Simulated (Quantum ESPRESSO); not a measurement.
# LiBr (Fm-3m): phonons against volume, part 2 of 8

Aim: how the vibrations of LiBr shift with volume, and the expansion that follows.

Experimental results on record:
- volume expansion coefficient 149.4 1e-6/K and heat capacity C_P per formula unit 48.9 J/mol/K near room temperature (given in “High-Throughput Prediction of Finite-Temperature Properties using the Quasi-Harmonic Approximation”, 2016, arXiv:1603.06924)
- volume expansion coefficient 146.7 1e-6/K near room temperature (given in “Descriptors for thermal expansion in solids”, 2017, arXiv:1701.03966)

Quantum ESPRESSO 7.5; DFT LDA, scalar-relativistic, plane waves, GBRV ultrasoft pseudopotentials.

So far. Step 2 (Probe on a coarse mesh): The start is under -2.9 GPa at this level and looks like an insulator or semiconductor on this mesh.

## (3) Relaxation

Phonons are second derivatives about a minimum, so cell and atoms are relaxed first, inside the symmetry of the start.

Contents of relax.in:

```
 &control
    calculation='vc-relax',
    prefix='x',
    outdir='./tmp',
    pseudo_dir='./pseudo',
    tprnfor=.true.,
    tstress=.true.,
    forc_conv_thr=2.0d-05,
    etot_conv_thr=1.0d-07,
    nstep=40,
 /
 &system
    ibrav=0,
    nat=2,
    ntyp=2,
    ecutwfc=34.0,
    ecutrho=204.0,
    occupations='fixed',
    nbnd=7,
 /
 &electrons
    conv_thr=1.0d-11,
    mixing_beta=0.7,
    electron_maxstep=100,
 /
 &ions
 /
 &cell
    press_conv_thr=0.1,
 /
ATOMIC_SPECIES
 Li      6.9400  Li.upf
 Br     79.9040  Br.upf
CELL_PARAMETERS angstrom
     0.000000000    2.750650000    2.750650000
     2.750650000    0.000000000    2.750650000
     2.750650000    2.750650000    0.000000000
ATOMIC_POSITIONS crystal
 Li     0.000000000   0.000000000   0.000000000
 Br     0.500000000   0.500000000   0.500000000
K_POINTS automatic
 8 8 8 0 0 0
```

Launch:

```bash
OMP_NUM_THREADS=1 mpirun -n 8 pw.x -nk 8 -in relax.in > relax.out
```

The program printed:

```text
[banner, memory and clock lines left out]
Program PWSCF v.7.5

     Message from routine setup:
     using ibrav=0 with symmetry is DISCOURAGED, use correct ibrav instead

     G-vector sticks info

     bravais-lattice index     =            0
     lattice parameter (alat)  =       7.3510  a.u.
     unit-cell volume          =     280.8876 (a.u.)^3
     number of atoms/cell      =            2
     number of atomic types    =            2
     number of electrons       =        10.00
     number of Kohn-Sham states=            7
     kinetic-energy cutoff     =      34.0000  Ry
     charge density cutoff     =     204.0000  Ry
     scf convergence threshold =      1.0E-11
     mixing beta               =       0.7000
     number of iterations used =            8  plain     mixing
     energy convergence thresh.=      1.0E-07
     force convergence thresh. =      2.0E-05
     press convergence thresh. =      1.0E-01
     Exchange-correlation=  SLA  PZ   NOGX NOGC
                           (   1   1   0   0   0   0   0)
     nstep                     =           40

     celldm(1)=   7.351047  celldm(2)=   0.000000  celldm(3)=   0.000000
     celldm(4)=   0.000000  celldm(5)=   0.000000  celldm(6)=   0.000000

     crystal axes: (cart. coord. in units of alat)
               a(1) = (   0.000000   0.707107   0.707107 )
               a(2) = (   0.707107   0.000000   0.707107 )
               a(3) = (   0.707107   0.707107   0.000000 )

     reciprocal axes: (cart. coord. in units 2 pi/alat)
               b(1) = ( -0.707107  0.707107  0.707107 )
               b(2) = (  0.707107 -0.707107  0.707107 )
               b(3) = (  0.707107  0.707107 -0.707107 )

     PseudoPot. # 1 for Li read from file:
     ./pseudo/Li.upf
     Pseudo is Ultrasoft, Zval =  3.0
     Using radial grid of  751 points,  5 beta functions with:
                l(1) =   0
                l(2) =   0
                l(3) =   0
                l(4) =   1
                l(5) =   1
     Q(r) pseudized with 10 coefficients,  rinner =    1.150   1.150   1.150

     PseudoPot. # 2 for Br read from file:
     ./pseudo/Br.upf
     Pseudo is Ultrasoft + core correction, Zval =  7.0
     Using radial grid of  879 points,  6 beta functions with:
                l(1) =   0
                l(2) =   0
                l(3) =   1
                l(4) =   1
                l(5) =   2
                l(6) =   2
     Q(r) pseudized with  8 coefficients,  rinner =    1.100   1.100   1.100
                                                       1.100   1.100

     atomic species   valence    mass     pseudopotential
     Li                3.00     6.94000     Li( 1.00)
     Br                7.00    79.90400     Br( 1.00)

     48 Sym. Ops., with inversion, found

   Cartesian axes

     site n.     atom                  positions (alat units)
         1        Li     tau(   1) = (   0.0000000   0.0000000   0.0000000  )
         2        Br     tau(   2) = (   0.7071068   0.7071068   0.7071068  )

     number of k points=    29
                       cart. coord. in units 2pi/alat
        k(    1) = (   0.0000000   0.0000000   0.0000000), wk =   0.0039062
        k(    2) = (   0.0883883   0.0883883  -0.0883883), wk =   0.0312500
        k(    3) = (   0.1767767   0.1767767  -0.1767767), wk =   0.0312500
        k(    4) = (   0.2651650   0.2651650  -0.2651650), wk =   0.0312500
        k(    5) = (  -0.3535534  -0.3535534   0.3535534), wk =   0.0156250
        k(    6) = (   0.1767767   0.0000000   0.0000000), wk =   0.0234375
        k(    7) = (   0.2651650   0.0883883  -0.0883883), wk =   0.0937500
        k(    8) = (   0.3535534   0.1767767  -0.1767767), wk =   0.0937500
        k(    9) = (  -0.2651650  -0.4419417   0.4419417), wk =   0.0937500
        k(   10) = (  -0.1767767  -0.3535534   0.3535534), wk =   0.0937500
        k(   11) = (  -0.0883883  -0.2651650   0.2651650), wk =   0.0937500
        k(   12) = (   0.0000000  -0.1767767   0.1767767), wk =   0.0468750
        k(   13) = (   0.3535534   0.0000000   0.0000000), wk =   0.0234375
        k(   14) = (   0.4419417   0.0883883  -0.0883883), wk =   0.0937500
        k(   15) = (  -0.1767767  -0.5303301   0.5303301), wk =   0.0937500
        k(   16) = (  -0.0883883  -0.4419417   0.4419417), wk =   0.0937500
[...]
Dense  grid:    13803 G-vectors     FFT dimensions: (  36,  36,  36)

     Smooth grid:     7631 G-vectors     FFT dimensions: (  27,  27,  27)

     Check: negative core charge=   -0.000001

     Initial potential from superposition of free atoms

     starting charge       9.5492, renormalised to      10.0000
     Starting wfcs are    9 randomized atomic wfcs

     per-process dynamical memory:    18.4 Mb

     Self-consistent Calculation

     iteration #  1     ecut=    34.00 Ry     beta= 0.70
     Davidson diagonalization with overlap
     ethr =  1.00E-02,  avg # of iterations =  3.2

     Threshold (ethr) on eigenvalues was too large:
     Diagonalizing with lowered threshold

     Davidson diagonalization with overlap
     ethr =  1.90E-04,  avg # of iterations =  3.3

     total energy              =     -61.08323128 Ry
     estimated scf accuracy    <       0.02031016 Ry

     iteration #  2     ecut=    34.00 Ry     beta= 0.70
     Davidson diagonalization with overlap
     ethr =  2.03E-04,  avg # of iterations =  1.9

     total energy              =     -61.08473907 Ry
     estimated scf accuracy    <       0.00090837 Ry

     iteration #  3     ecut=    34.00 Ry     beta= 0.70
     Davidson diagonalization with overlap
     ethr =  9.08E-06,  avg # of iterations =  4.4

     total energy              =     -61.08495964 Ry
     estimated scf accuracy    <       0.00003152 Ry

     iteration #  4     ecut=    34.00 Ry     beta= 0.70
     Davidson diagonalization with overlap
     ethr =  3.15E-07,  avg # of iterations =  3.9

     total energy              =     -61.08497021 Ry
     estimated scf accuracy    <       0.00000192 Ry

     iteration #  5     ecut=    34.00 Ry     beta= 0.70
     Davidson diagonalization with overlap
     ethr =  1.92E-08,  avg # of iterations =  3.4

     total energy              =     -61.08497078 Ry
     estimated scf accuracy    <       0.00000038 Ry

     iteration #  6     ecut=    34.00 Ry     beta= 0.70
     Davidson diagonalization with overlap
     ethr =  3.84E-09,  avg # of iterations =  2.1

     total energy              =     -61.08497088 Ry
     estimated scf accuracy    <          2.7E-09 Ry

     iteration #  7     ecut=    34.00 Ry     beta= 0.70
     Davidson diagonalization with overlap
[...]
PseudoPot. # 2 for Br read from file:
     ./pseudo/Br.upf
     Pseudo is Ultrasoft + core correction, Zval =  7.0
     Using radial grid of  879 points,  6 beta functions with:
                l(1) =   0
                l(2) =   0
                l(3) =   1
                l(4) =   1
                l(5) =   2
                l(6) =   2
     Q(r) pseudized with  8 coefficients,  rinner =    1.100   1.100   1.100
                                                       1.100   1.100

     atomic species   valence    mass     pseudopotential
     Li                3.00     6.94000     Li( 1.00)
     Br                7.00    79.90400     Br( 1.00)

     48 Sym. Ops., with inversion, found

   Cartesian axes

     site n.     atom                  positions (alat units)
         1        Li     tau(   1) = (  -0.0000000  -0.0000000   0.0000000  )
         2        Br     tau(   2) = (   0.6824078   0.6824078   0.6824078  )

     number of k points=    29
                       cart. coord. in units 2pi/alat
[...]
k(   22) = (   0.3663499   0.1831749  -0.0000000), wk =   0.0937500
        k(   23) = (  -0.2747624  -0.4579373   0.6411122), wk =   0.1875000
        k(   24) = (  -0.1831749  -0.3663499   0.5495248), wk =   0.0937500
        k(   25) = (  -0.1831749  -0.5495248   0.7326997), wk =   0.0937500
        k(   26) = (  -0.0915875  -0.4579373   0.6411122), wk =   0.1875000
        k(   27) = (   0.0000000  -0.3663499   0.5495248), wk =   0.0937500
        k(   28) = (  -0.7326997   0.1831749  -0.0000000), wk =   0.0468750
        k(   29) = (  -0.7326997   0.3663499  -0.0000000), wk =   0.0234375

     Dense  grid:    12387 G-vectors     FFT dimensions: (  36,  36,  36)

     Smooth grid:     6735 G-vectors     FFT dimensions: (  27,  27,  27)

     Initial potential from superposition of free atoms

     starting charge       9.5492, renormalised to      10.0000
     Starting wfcs are    9 randomized atomic wfcs

     per-process dynamical memory:    25.5 Mb

     Self-consistent Calculation

[...]
c_bands:  1 eigenvalues not converged
[...]
total energy              =     -61.08788602 Ry
[...]
iteration #  4     ecut=    34.00 Ry     beta= 0.70
     Davidson diagonalization with overlap
     ethr =  2.19E-07,  avg # of iterations =  3.8

     total energy              =     -61.08789912 Ry
     estimated scf accuracy    <       0.00000177 Ry

     iteration #  5     ecut=    34.00 Ry     beta= 0.70
     Davidson diagonalization with overlap
     ethr =  1.77E-08,  avg # of iterations =  3.4

     total energy              =     -61.08789974 Ry
     estimated scf accuracy    <       0.00000018 Ry

     iteration #  6     ecut=    34.00 Ry     beta= 0.70
     Davidson diagonalization with overlap
     ethr =  1.81E-09,  avg # of iterations =  2.9

     total energy              =     -61.08789981 Ry
     estimated scf accuracy    <          8.9E-09 Ry

     iteration #  7     ecut=    34.00 Ry     beta= 0.70
     Davidson diagonalization with overlap
     ethr =  8.86E-11,  avg # of iterations =  3.7

     total energy              =     -61.08789981 Ry
     estimated scf accuracy    <          1.7E-09 Ry

     iteration #  8     ecut=    34.00 Ry     beta= 0.70
     Davidson diagonalization with overlap
     ethr =  1.68E-11,  avg # of iterations =  2.2

     total energy              =     -61.08789981 Ry
     estimated scf accuracy    <          1.4E-11 Ry

     iteration #  9     ecut=    34.00 Ry     beta= 0.70
     Davidson diagonalization with overlap
     ethr =  1.43E-13,  avg # of iterations =  5.6

     total energy              =     -61.08789981 Ry
     estimated scf accuracy    <          2.1E-12 Ry

     iteration # 10     ecut=    34.00 Ry     beta= 0.70
     Davidson diagonalization with overlap
     ethr =  1.00E-13,  avg # of iterations =  1.0

     total energy              =     -61.08789981 Ry
     estimated scf accuracy    <          2.0E-12 Ry

     iteration # 11     ecut=    34.00 Ry     beta= 0.70
     Davidson diagonalization with overlap
     ethr =  1.00E-13,  avg # of iterations =  1.0

     End of self-consistent calculation

          k = 0.0000 0.0000 0.0000 (   869 PWs)   bands (ev):

[...]
k = 0.0916 0.0916-0.0916 (   863 PWs)   bands (ev):

[...]
k = 0.1832 0.1832-0.1832 (   854 PWs)   bands (ev):

[...]
k = 0.2748 0.2748-0.2748 (   848 PWs)   bands (ev):

[...]
k = 0.1832 0.0000 0.0000 (   877 PWs)   bands (ev):

[...]
k = 0.2748 0.0916-0.0916 (   858 PWs)   bands (ev):

[...]
k = 0.3663 0.1832-0.1832 (   852 PWs)   bands (ev):

[...]
k =-0.0916-0.2748 0.2748 (   846 PWs)   bands (ev):

[...]
k = 0.0000-0.1832 0.1832 (   847 PWs)   bands (ev):

[...]
k = 0.3663 0.0000 0.0000 (   849 PWs)   bands (ev):

[...]
k = 0.4579 0.0916-0.0916 (   845 PWs)   bands (ev):

[...]
k =-0.1832-0.5495 0.5495 (   845 PWs)   bands (ev):

[...]
k =-0.0916-0.4579 0.4579 (   841 PWs)   bands (ev):

[...]
k = 0.0000-0.3663 0.3663 (   847 PWs)   bands (ev):

[...]
k = 0.5495-0.0000 0.0000 (   842 PWs)   bands (ev):

[...]
k =-0.0916-0.6411 0.6411 (   837 PWs)   bands (ev):

[...]
k = 0.0000-0.5495 0.5495 (   834 PWs)   bands (ev):

[...]
k =-0.7327 0.0000-0.0000 (   846 PWs)   bands (ev):

[...]
k = 0.3663 0.1832-0.0000 (   845 PWs)   bands (ev):

   -40.4516 -10.7095   0.5026   1.6067   2.2909  10.1328  10.7867

          k =-0.2748-0.4579 0.6411 (   845 PWs)   bands (ev):

   -40.4510 -10.5147  -0.1118   1.1826   2.0900   9.9046  10.5931

          k =-0.1832-0.3663 0.5495 (   838 PWs)   bands (ev):

   -40.4507 -10.4291  -0.3812   1.0687   1.9768   9.7044  10.5741

          k =-0.1832-0.5495 0.7327 (   856 PWs)   bands (ev):

   -40.4508 -10.4244  -0.2199   1.1036   1.6178   9.7673  10.5663

          k =-0.0916-0.4579 0.6411 (   844 PWs)   bands (ev):

   -40.4505 -10.3362  -0.2137   0.5481   1.5641   9.8955  11.5128

          k = 0.0000-0.3663 0.5495 (   840 PWs)   bands (ev):

   -40.4505 -10.3757   0.0394   0.3236   1.7828  10.0822  11.2130

          k =-0.7327 0.1832-0.0000 (   848 PWs)   bands (ev):

   -40.4504 -10.2938  -0.5224   0.9146   1.3419   9.5030  10.3232

          k =-0.7327 0.3663-0.0000 (   848 PWs)   bands (ev):

   -40.4504 -10.2980   0.1111   0.1111   1.3512  10.9712  11.2534

     highest occupied, lowest unoccupied level (ev):     2.7236    7.8731

!    total energy              =     -61.08789981 Ry
     estimated scf accuracy    <          3.5E-15 Ry

     The total energy is the sum of the following terms:
     one-electron contribution =      -6.99092491 Ry
     hartree contribution      =       6.12189537 Ry
     xc contribution           =     -29.15176570 Ry
     ewald contribution        =     -31.06710457 Ry

     convergence has been achieved in  11 iterations

     Forces acting on atoms (cartesian axes, Ry/au):

     atom    1 type  1   force =     0.00000000    0.00000000   -0.00000000
     atom    2 type  2   force =     0.00000000    0.00000000    0.00000000

     Total force =     0.000000     Total SCF correction =     0.000000

     Computing stress (Cartesian axis) and pressure

          total   stress  (Ry/bohr**3)                   (kbar)     P=       -0.45
  -0.00000304  -0.00000000  -0.00000000           -0.45       -0.00       -0.00
  -0.00000000  -0.00000304   0.00000000           -0.00       -0.45        0.00
  -0.00000000   0.00000000  -0.00000304           -0.00        0.00       -0.45

     XML data file, charge density, pseudopotentials, collected wavefunctions
```

It took 6.8 s on 8 MPI ranks of Arm Neoverse V1, shared host.

The steps of the relaxation:

| step | energy less that of the first step (eV) | largest force (eV/Å) | volume (Å³) |
| --- | --- | --- | --- |
| 1 | 0.0000 | 0.0000 | 41.62 |
| 2 | -0.0102 | 0.0000 | 41.02 |
| 3 | -0.0230 | 0.0000 | 40.12 |
| 4 | -0.0360 | 0.0000 | 38.80 |
| 5 | -0.0409 | 0.0000 | 37.24 |
| 6 | -0.0410 | 0.0000 | 37.42 |
| 7 | -0.0410 | 0.0000 | 37.41 |
| 8 | -0.0399 | 0.0000 | 37.41 |

| conventional cell, symmetrised | before | after | change |
| --- | --- | --- | --- |
| a (Å) | 5.501 | 5.309 | -3.5 % |
| b (Å) | 5.501 | 5.309 | -3.5 % |
| c (Å) | 5.501 | 5.309 | -3.5 % |
| volume (Å³/atom) | 20.81 | 18.71 | -10.1 % |

The relaxed structure:

```
Li Br
1.0
     0.00000    2.65457    2.65457
     2.65457    0.00000    2.65457
     2.65457    2.65457    0.00000
Li Br
1 1
Cartesian
  0.0000 0.0000 0.0000
  2.6546 2.6546 2.6546
```

Numbers from this step:

| Quantity | Value |
| --- | --- |
| volume per atom | 18.71 Å³ |
| pressure | -0.04500 GPa |
| gap on the k-mesh | 5.149 eV |

After the last step pw.x solved the final cell once more on a basis chosen for it, which moves the energy without moving the atoms.

(Continued in part 3 of 8.)

[Logs are printed without paths, hosts, clocks, repeated set-up lines and the standing remarks that a program may print on its own settings, such as how far it seeks lower states.]

[Hosts, paths, dates, database ids (printed as entryN), source tags and the programs' standing remarks are cut or masked in the printed files.]

[A step with changed settings may run another functional than the one named; its input shows which.]

[Of the runs on displaced cells, only some may be shown.]
